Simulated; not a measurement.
**CaO (Fm-3m): C_O, q = −2**

One charge state (−2) of a substitutional impurity in CaO (Fm-3m), run in a cell of 54 host atoms with 1 O taken out and 1 C put in.

Method: plane-wave PAW DFT, r2SCAN; relaxation and single points of a defect supercell at fixed charge in a uniform background.

## (1) Set-up

The cell holds 54 atoms: 27 Ca, 26 O and 1 C. Its edges and angles: a = 10.173 Å, b = 10.173 Å, c = 10.173 Å, α = 60.0°, β = 60.0°, γ = 60.0°. It derives from CaO (space group Fm-3m). Nearest the centre at fractional (0.500, 0.500, 0.500): C28 at 0.00 Å, Ca47 at 2.40 Å, Ca51 at 2.40 Å, Ca35 at 2.40 Å, Ca33 at 2.40 Å, Ca45 at 2.40 Å, Ca29 at 2.40 Å, O24 at 3.39 Å. The cell carries charge −2.

Structure file:

```xyz
54
Lattice="0.0000 7.1931 7.1931 7.1931 0.0000 7.1931 7.1931 7.1931 0.0000" Properties=species:S:1:pos:R:3 pbc="T T T"
Ca    0.0000    0.0000    0.0000
O     2.3977    2.3977    2.3977
Ca    2.3977    2.3977    0.0000
O     4.7954    4.7954    2.3977
Ca    4.7954    4.7954    0.0000
O     7.1931    7.1931    2.3977
Ca    2.3977    0.0000    2.3977
O     4.7954    2.3977    4.7954
Ca    4.7954    2.3977    2.3977
O     7.1931    4.7954    4.7954
Ca    7.1931    4.7954    2.3977
O     9.5908    7.1931    4.7954
Ca    4.7954    0.0000    4.7954
O     7.1931    2.3977    7.1931
Ca    7.1931    2.3977    4.7954
O     9.5908    4.7954    7.1931
Ca    9.5908    4.7954    4.7954
O    11.9885    7.1931    7.1931
Ca    0.0000    2.3977    2.3977
O     2.3977    4.7954    4.7954
Ca    2.3977    4.7954    2.3977
O     4.7954    7.1931    4.7954
Ca    4.7954    7.1931    2.3977
O     7.1931    9.5908    4.7954
Ca    2.3977    2.3977    4.7954
O     4.7954    4.7954    7.1931
Ca    4.7954    4.7954    4.7954
C     7.1931    7.1931    7.1931
Ca    7.1931    7.1931    4.7954
O     9.5908    9.5908    7.1931
Ca    4.7954    2.3977    7.1931
O     7.1931    4.7954    9.5908
Ca    7.1931    4.7954    7.1931
O     9.5908    7.1931    9.5908
Ca    9.5908    7.1931    7.1931
O    11.9885    9.5908    9.5908
Ca    0.0000    4.7954    4.7954
O     2.3977    7.1931    7.1931
Ca    2.3977    7.1931    4.7954
O     4.7954    9.5908    7.1931
Ca    4.7954    9.5908    4.7954
O     7.1931   11.9885    7.1931
Ca    2.3977    4.7954    7.1931
O     4.7954    7.1931    9.5908
Ca    4.7954    7.1931    7.1931
O     7.1931    9.5908    9.5908
Ca    7.1931    9.5908    7.1931
O     9.5908   11.9885    9.5908
Ca    4.7954    4.7954    9.5908
O     7.1931    7.1931   11.9885
Ca    7.1931    7.1931    9.5908
O     9.5908    9.5908   11.9885
Ca    9.5908    9.5908    9.5908
O    11.9885   11.9885   11.9885
```

Known beforehand: the electronic dielectric constant, 3.85, and the static one, 16.67, computed on the host (DFPT, PBEsol, on the r2SCAN cell), and a cell off the functional's own equilibrium shifts the ionic part.

The cell's shortest repeat is 10.2 Å.

## (2) Relaxing the atoms, r2SCAN

Each atom starts 0.05 Å or so off its site in a random direction: a symmetric start keeps its symmetry, and would miss off-centre moves and Jahn–Teller distortions. Forces are taken at one point at (¼, ¼, ¼). The cell holds 2 electrons more than the neutral one, with a uniform background that keeps it neutral on the whole.

File qm2.relax/input.yaml:

```yaml
crystal:
  lattice:
    - [0.0, 2.39769239, 2.39769239]
    - [2.39769239, 0.0, 2.39769239]
    - [2.39769239, 2.39769239, 0.0]
  atoms:
    - { symbol: Ca, position: [0.0, 0.0, 0.0] }
    - { symbol: O, position: [0.5, 0.5, 0.5] }
  supercell: [3, 3, 3]
  defects: [{ substitution: { at: 27, symbol: C } }]
total_charge: -2
basis:
  ecutwfc: 500
  xc_grid: 2
hamiltonian:
  xc: r2scan
  pseudopotentials: { kind: paw, paw: { folder: soft_1 } }
kpoints:
  mp_grid: { grid: [1, 1, 1], shift: [0.25, 0.25, 0.25] }
scf:
  occupations: { method: fixed }
  max_iter: 100
output:
  forces: true
  charged_corrections: { epsilon: 3.85, static_epsilon: 16.67 }
relax:
  f_tol: 0.02
  max_steps: 80
  random_displacement: { amplitude: 0.05, seed: 4486 }
checkpoint:
  write: "../qm2.relax.run"
  compress: false
  write_wavefunctions: true
  write_every: 100000
```

On the command line:

```bash
> dft run input.yaml --threads 4 --pin off --max-ram 15073MiB --backend cpu --events-out ev --progress --plain --runs-dir out
```

Numbers of over 12 decimals in the logs are rounded to 6 here.

The log of the run:

```text
[... repeated set-up lines and file paths are left out, and long positions are rounded to six places ...]
Engine: dft, aarch64-unknown-linux-gnu
Pseudopotentials: kind: paw
Pseudopotential: Ca, paw, valence charge 10, recommended cutoff 500 eV (meta_gga), soft_1/Ca.paw
Pseudopotential: O, paw, valence charge 6, recommended cutoff 500 eV (meta_gga), soft_1/O.paw
Pseudopotential: C, paw, valence charge 4, recommended cutoff 500 eV (meta_gga), soft_1/C.paw
Functional definition: r2SCAN
  parameter k0 = 0.174
  parameter k1 = 0.065
  parameter a1 = 4.9479
  exchange = r2scan_x(k0 = k0, k1 = k1, a1 = a1)
  correlation = r2scan_c
Crystal: 54 atoms, lattice volume = 744.345 Å³
Basis set: ecut = 500 eV, 18883 PW (Γ), exchange–correlation on 150×150×150 points (8 copies of the dense FFT grid, shifted against one another)
Bands: 270, of which v1, the nominal top of the filled ones, is band 216 counted from 1 (215 counted from 0)
Symmetry: 1 space group operations
k-points: 1
Non-local potential: Ca, projectors of the file, l = 0: 3, l = 1: 2, l = 2: 2
Non-local potential: O, projectors of the file, l = 0: 2, l = 1: 2, l = 2: 1
Non-local potential: C, projectors of the file, l = 0: 2, l = 1: 2, l = 2: 1
PAW form: soft (Blöchl's): semilocal exchange-correlation on the pseudo side does not see the compensation charge
PAW frozen core: Ca, regenerated for the run's functional (the file was generated under x = pbe(κ = 0.804, μ = 0.219515), c = pbe(β = 0.066725))
PAW frozen core: O, regenerated for the run's functional (the file was generated under x = pbe(κ = 0.804, μ = 0.219515), c = pbe(β = 0.066725))
PAW frozen core: C, regenerated for the run's functional (the file was generated under x = pbe(κ = 0.804, μ = 0.219515), c = pbe(β = 0.066725))
PAW one-centre angular grid: Ca, 302 points (default); XC on 160 Gauss nodes
PAW one-centre angular grid: O, 302 points (default); XC on 160 Gauss nodes
PAW one-centre angular grid: C, 302 points (default); XC on 219 of its mesh's 2255 points in the sphere
Initial density: superposition of atomic densities (chi_scale 0.1, normalization cell, long waves kept (reshape's long-wave potential 0.23 eV rms))
Initial wavefunctions: pseudopotential atomic-orbital guess
Functional: x = r2scan, c = r2scan; τ floored in thin density (d = 2e-4 eV/Å³)
SCF iter   1: F=—  HF=-64309.253467 eV  |F-HF|=—  |Δ(HF+E_count)|=         —  Δρ=1.01e-1  dr2=9.70e1  dr2_τ=2.35e0  ethr=3.10e-3  ⟨swp⟩=8.0  Hψ=1137  notcnv=0  defer=54
preconditioner: auto → Resta (q_TF=auto, 2.492 Å⁻¹)  ε∞=3.1  [insulator: Δε(μ)=2.767 eV  Ē_g=18.282 eV  n_scr=180 (ndim 8)  ℏωp=26.5 eV  f_vac=0.000  ε∞_Penn≈3.1]
SCF iter   2: F=—  HF=-64294.499182 eV  |F-HF|=—  |Δ(HF+E_count)|=    1.48e1  Δρ=4.03e-2  dr2=1.41e1  dr2_τ=2.67e0  ethr=3.10e-3  ⟨swp⟩=4.0  Hψ=499  notcnv=0  defer=54
SCF iter   3: F=—  HF=-64293.722790 eV  |F-HF|=—  |Δ(HF+E_count)|=   7.76e-1  Δρ=1.88e-2  dr2=3.04e0  dr2_τ=1.91e-1  ethr=3.10e-3  ⟨swp⟩=3.0  Hψ=370  notcnv=0  defer=54
SCF iter   4: F=—  HF=-64294.540852 eV  |F-HF|=—  |Δ(HF+E_count)|=   8.18e-1  Δρ=6.16e-3  dr2=4.35e-1  dr2_τ=4.35e-2  ethr=7.04e-4  ⟨swp⟩=5.0  Hψ=608  notcnv=0  defer=51
SCF iter   5: F=—  HF=-64294.586817 eV  |F-HF|=—  |Δ(HF+E_count)|=   4.60e-2  Δρ=2.79e-3  dr2=1.14e-1  dr2_τ=7.36e-3  ethr=1.01e-4  ⟨swp⟩=4.0  Hψ=377  notcnv=0  defer=51
SCF iter   6: F=—  HF=-64294.577975 eV  |F-HF|=—  |Δ(HF+E_count)|=   8.84e-3  Δρ=6.43e-4  dr2=3.44e-3  dr2_τ=4.03e-4  ethr=2.65e-5  ⟨swp⟩=3.0  Hψ=310  notcnv=0  defer=52
SCF iter   7: F=—  HF=-64294.580738 eV  |F-HF|=—  |Δ(HF+E_count)|=   2.76e-3  Δρ=2.36e-4  dr2=3.44e-4  dr2_τ=3.30e-5  ethr=7.97e-7  ⟨swp⟩=2.0  Hψ=372  notcnv=0  defer=52
SCF iter   8: F=—  HF=-64294.580890 eV  |F-HF|=—  |Δ(HF+E_count)|=   1.52e-4  Δρ=1.15e-4  dr2=7.30e-5  dr2_τ=1.05e-5  ethr=7.96e-8  ⟨swp⟩=2.0  Hψ=331  notcnv=0  defer=52
SCF iter   9: F=-64294.580889 eV  HF=-64294.580890 eV  |F-HF|=8.39e-7  |Δ(HF+E_count)|=   1.26e-7  Δρ=2.04e-5  dr2=3.35e-6  dr2_τ=2.72e-7  ethr=2.31e-9  ⟨swp⟩=4.0  Hψ=834  notcnv=0
SCF 1 converged in 9 iterations: F = -64294.580889 eV  dr2 = 3.35e-6
  greatest PAW one-centre occupation: 0.995 electrons in one spin orbital (limit 2), on the Ca atom at site 10 (counted from 0), in its partial waves of l = 0
relax step   1: F+E_penalty+E_count = -64294.58088940 eV  Δ(F+E_penalty+E_count) = +0.000e0 eV  max|allowed force component| = 1.455e0 eV/Å  Δτ_max = 0.0000 Å  (9 SCF iters, dr2 threshold 1.00e-5 eV, accepted)
[... the SCF cycles and remarks between the steps are left out from here to the last step ...]
relax step   2: F+E_penalty+E_count = -64295.23961905 eV  Δ(F+E_penalty+E_count) = -6.587e-1 eV  max|allowed force component| = 1.811e0 eV/Å  Δτ_max = 0.1995 Å  (6 SCF iters, dr2 threshold 1.00e-4 eV, accepted)
relax step   3: F+E_penalty+E_count = -64295.97857452 eV  Δ(F+E_penalty+E_count) = -7.390e-1 eV  max|allowed force component| = 5.245e-2 eV/Å  Δτ_max = 0.1053 Å  (6 SCF iters, dr2 threshold 1.00e-4 eV, accepted)
relax step   4: F+E_penalty+E_count = -64295.97858100 eV  Δ(F+E_penalty+E_count) = -6.483e-6 eV  max|allowed force component| = 5.381e-2 eV/Å  Δτ_max = 0.0000 Å  (4 SCF iters, accepted)
relax step   5: F+E_penalty+E_count = -64295.98093542 eV  Δ(F+E_penalty+E_count) = -2.354e-3 eV  max|allowed force component| = 2.569e-2 eV/Å  Δτ_max = 0.0045 Å  (6 SCF iters, accepted)
relax step   6: F+E_penalty+E_count = -64295.98146550 eV  Δ(F+E_penalty+E_count) = -5.301e-4 eV  max|allowed force component| = 2.580e-2 eV/Å  Δτ_max = 0.0056 Å  (6 SCF iters, accepted)
SCF iter   1: F=—  HF=-64295.977716 eV  |F-HF|=—  |Δ(HF+E_count)|=         —  Δρ=2.88e-4  dr2=5.76e-4  dr2_τ=6.89e-3  ethr=1.06e-6  ⟨swp⟩=5.0  Hψ=596  notcnv=0  defer=52
SCF iter   2: F=—  HF=-64295.980207 eV  |F-HF|=—  |Δ(HF+E_count)|=   2.49e-3  Δρ=1.36e-4  dr2=1.28e-4  dr2_τ=1.31e-5  ethr=1.33e-7  ⟨swp⟩=2.0  Hψ=506  notcnv=0  defer=52
SCF iter   3: F=—  HF=-64295.980182 eV  |F-HF|=—  |Δ(HF+E_count)|=   2.53e-5  Δρ=6.26e-5  dr2=2.12e-5  dr2_τ=3.79e-6  ethr=2.97e-8  ⟨swp⟩=2.0  Hψ=399  notcnv=0  defer=49
SCF iter   4: F=—  HF=-64295.981651 eV  |F-HF|=—  |Δ(HF+E_count)|=   1.47e-3  Δρ=1.93e-5  dr2=1.43e-6  dr2_τ=3.86e-7  ethr=4.91e-9  ⟨swp⟩=2.0  Hψ=325  notcnv=0  defer=48
SCF iter   5: F=—  HF=-64295.981652 eV  |F-HF|=—  |Δ(HF+E_count)|=   1.22e-6  Δρ=5.75e-6  dr2=1.61e-7  dr2_τ=4.29e-8  ethr=3.31e-10  ⟨swp⟩=2.0  Hψ=438  notcnv=0  defer=48
SCF iter   6: F=-64295.981652 eV  HF=-64295.981652 eV  |F-HF|=6.75e-9  |Δ(HF+E_count)|=   5.51e-8  Δρ=1.69e-6  dr2=1.09e-8  dr2_τ=1.01e-9  ethr=2.31e-11  ⟨swp⟩=4.0  Hψ=707  notcnv=0
SCF 7 converged in 6 iterations: F = -64295.981652 eV  dr2 = 1.09e-8
relax step   7: F+E_penalty+E_count = -64295.98165236 eV  Δ(F+E_penalty+E_count) = -1.869e-4 eV  max|allowed force component| = 1.542e-2 eV/Å  Δτ_max = 0.0053 Å  (6 SCF iters, accepted)
NSCF: frozen V_eff on 1 k-points
the band table was solved once a step of the walk had ended and its energy, with any forces and stress, was formed, with the checks that follow a solve (1235 applications of the Hamiltonian). They found nothing against the state; [...]
iter 1 solved again at ethr=2.52e-12 eV; its pass at ethr=3.10e-3 eV (dr2=1.09e-8 eV) is discarded
SCF iter   1: F=—  HF=-64295.981652 eV  |F-HF|=—  |Δ(HF+E_count)|=         —  Δρ=1.69e-6  dr2=1.09e-8  dr2_τ=1.01e-9  ethr=2.52e-12  ⟨swp⟩=3.0  Hψ=981  notcnv=0
SCF iter   2: F=-64295.981652 eV  HF=-64295.981652 eV  |F-HF|=1.96e-9  |Δ(HF+E_count)|=   6.98e-9  Δρ=9.29e-7  dr2=3.38e-9  dr2_τ=4.65e-10  ethr=2.52e-12  ⟨swp⟩=3.0  Hψ=493  notcnv=0
SCF 8 converged in 2 iterations: F = -64295.981652 eV  dr2 = 3.38e-9
NSCF: frozen V_eff on 1 k-points
the band table was solved once a step of the walk had ended and its energy, with any forces and stress, was formed, with the checks that follow a solve (863 applications of the Hamiltonian). They found nothing against the state; [...]
SCF converged after 2 iterations
Free energy (F): -64295.981652 eV
Harris-Foulkes:  -64295.981652 eV  (|F-HF|=1.96e-9)
Internal energy: -64295.981652 eV  (E = F + TS)
E sigma→0 (E₀):  -64295.981652 eV
Fermi energy:    10.540970 eV
--- Per-component energies (eV) ---
  E_band       = -3009.054177
  E_kinetic    = 11478.886750
  E_local      = -23814.212996  (includes V_loc(G=0)·N_el)
  E_nonlocal   = 3793.913916
  E_hartree    = 7903.306845
  E_xc         = -5398.886618
  E_vxc        = -7683.547050  (∫ρ·V_xc dr)
  E_paw        = -27908.202349  (= ΣΔE_a)
  E_vpaw       = -3060.827213  (= ΣTr[D̂ρ^β])
  E_aug_tail   = 0.007004  (compensation charges beyond the density's cutoff)
  E_vtau       = 470.111579  (kinetic-family band-sum trace: ∫τ·v_τ [+ j·A + Jᵃ·Aᵃ] dr)
  E_ewald      = -30343.980992
  E_core_change = -6.813213  (= ΣΔE_core)
  E_smearing   = -0.000000  (= −TS)
  E_closure    = 0.000000  (closes the sum)
  E_deformation_potential = -38.702167  (in the stress; not in F)
  Σ components = -64295.981652   (vs F -64295.981652, Δ=0.00e0)
--- Forces (eV/Å), atoms counted from 1 ---
  atom   1  Ca     0.00101558    -0.00007094    -0.00102674
  atom   2  O      0.00223648    -0.00036165     0.00036065
  [... 25 atoms left out ...]
  atom  28  C      0.00018127     0.00033777     0.00062384
  atom  29  Ca     0.00198338     0.00422200    -0.00052385
  [... 3 atoms left out ...]
  atom  33  Ca     0.01517461     0.00015085     0.00353811
  [... 1 atom left out ...]
  atom  35  Ca     0.00140980    -0.01533964    -0.00011494
  [... 4 atoms left out ...]
  atom  40  O     -0.00024827     0.00035263     0.00039535
  [... 3 atoms left out ...]
  atom  44  O      0.00057933    -0.00009644    -0.00019710
  atom  45  Ca     0.00007748     0.01422153    -0.00015515
  atom  46  O      0.00062081    -0.00157708    -0.00014991
  atom  47  Ca    -0.01425097     0.00006086    -0.00428140
  [... 3 atoms left out ...]
  atom  51  Ca    -0.00099025    -0.00395980    -0.00252755
  [... 3 atoms left out ...]
  max |Σ_I F_I| component: 1.36e-2 eV/Å
--- Charged-cell corrections in eV (Makov–Payne, q = -2.000 e, ε = 16.670) ---
  F (periodic)     = -64295.981652  (uncorrected; the corrections below are reported, never added to it)
  E_corr1          = +0.550589  (monopole, q²α_M/2εL)
  F Makov-Payne    = -64295.431063  (F + E_corr1; no measured alignment; for a localised charge, not one spread in a band: unchecked)
  no potential alignment in this run, which stands beside a crystal: run the host's input off dft write-host-input, and read the two finished runs by dft place-levels (neither reads a slab, a wire or a sheet, whose cell leaves a vacuum)
--- Band table (eV) ---
  k-point 0: bands = ["-31.7775", "-31.7668", "-31.7398", "-31.7391", [... 262 left out ...] "15.8025", "15.8656", "15.8661", "15.8898"]
--- Relaxed structure (7 steps of the walk, 7 accepted, 0 SCFs on fresh bases) ---
  F+E_penalty+E_count = -64295.98165236 eV   max|allowed force component| = 1.542e-2 eV/Å
  atoms:
    - { symbol: Ca, position: [-0.000189, -1.9244255831145216e-5, 0.000514] }
    - { symbol: O, position: [0.166693, 0.166835, 0.167419] }
    [... 25 atoms left out ...]
    - { symbol: C, position: [0.499831, 0.499980, 0.500471] }
    - { symbol: Ca, position: [0.334865, 0.335065, 0.665675] }
    [... 3 atoms left out ...]
    - { symbol: Ca, position: [0.334951, 0.665079, 0.335482] }
    [... 1 atom left out ...]
    - { symbol: Ca, position: [0.334699, 0.664800, 0.665540] }
    [... 4 atoms left out ...]
    - { symbol: O, position: [0.840972, 0.158812, 0.500520] }
    [... 3 atoms left out ...]
    - { symbol: O, position: [0.841018, 0.499980, 0.159301] }
    - { symbol: Ca, position: [0.664950, 0.335134, 0.335454] }
    - { symbol: O, position: [0.840884, 0.499959, 0.500506] }
    - { symbol: Ca, position: [0.664678, 0.334882, 0.665513] }
    [... 3 atoms left out ...]
    - { symbol: Ca, position: [0.664784, 0.664914, 0.335292] }
    [... 3 atoms left out ...]
```

Wall time 1.8 min (4 threads of Arm Neoverse V1, shared host); peak memory 1.9 GiB.

The steps of the relaxation:

```
step  energy less that of the first step (eV)  largest force component (eV/Å)
   1                                   0.0000                          1.4548
   2                                  -0.6587                          1.8112
   3                                  -1.3977                          0.0525
   4                                  -1.3977                          0.0538
   5                                  -1.4000                          0.0257
   6                                  -1.4006                          0.0258
   7                                  -1.4008                          0.0154
```

The atoms that moved most (Å, from the sites as typed, ahead of the random displacement, the mean shift of all atoms taken out):

```
atom      dx      dy      dz  length
 O44  -0.057   0.000   0.057   0.080
 O32   0.000  -0.057   0.057   0.080
 O40  -0.056   0.056   0.000   0.080
 O24   0.000   0.056  -0.056   0.080
 O12   0.056   0.000  -0.056   0.080
 O16   0.056  -0.056   0.000   0.080
 O26  -0.056  -0.056   0.000   0.079
 O46   0.000   0.056   0.056   0.079
```

The largest force component ends at 0.0154 eV/Å, within the tolerance of 0.02 eV/Å. The energy fell by 1.40 eV, counted from the randomly displaced start.

Neighbours of C28 at the end:

```
atom  distance (Å)
Ca45         2.373
Ca33         2.373
Ca29         2.373
Ca51         2.373
Ca47         2.373
Ca35         2.373
 O22         3.469
 O10         3.469
 O34         3.469
 O46         3.469
 O26         3.470
 O30         3.470
 O40         3.470
 O16         3.470
 O32         3.471
 O44         3.471
```

(Continued in part 2 of 2.)

[Logs are printed without paths, hosts, clocks, repeated set-up lines and the standing remarks that a program may print on its own settings, such as how far it seeks lower states.]

[Hosts, paths, dates, database ids (printed as entryN), source tags and the programs' standing remarks are cut or masked in the printed files.]

[A defect's name tells the site on which it was built; relaxed atoms can leave that site.]

[For some hosts the program warned that the k-mesh of the response run may be too coarse for force constants and the static dielectric constant; such warnings are not shown here.]
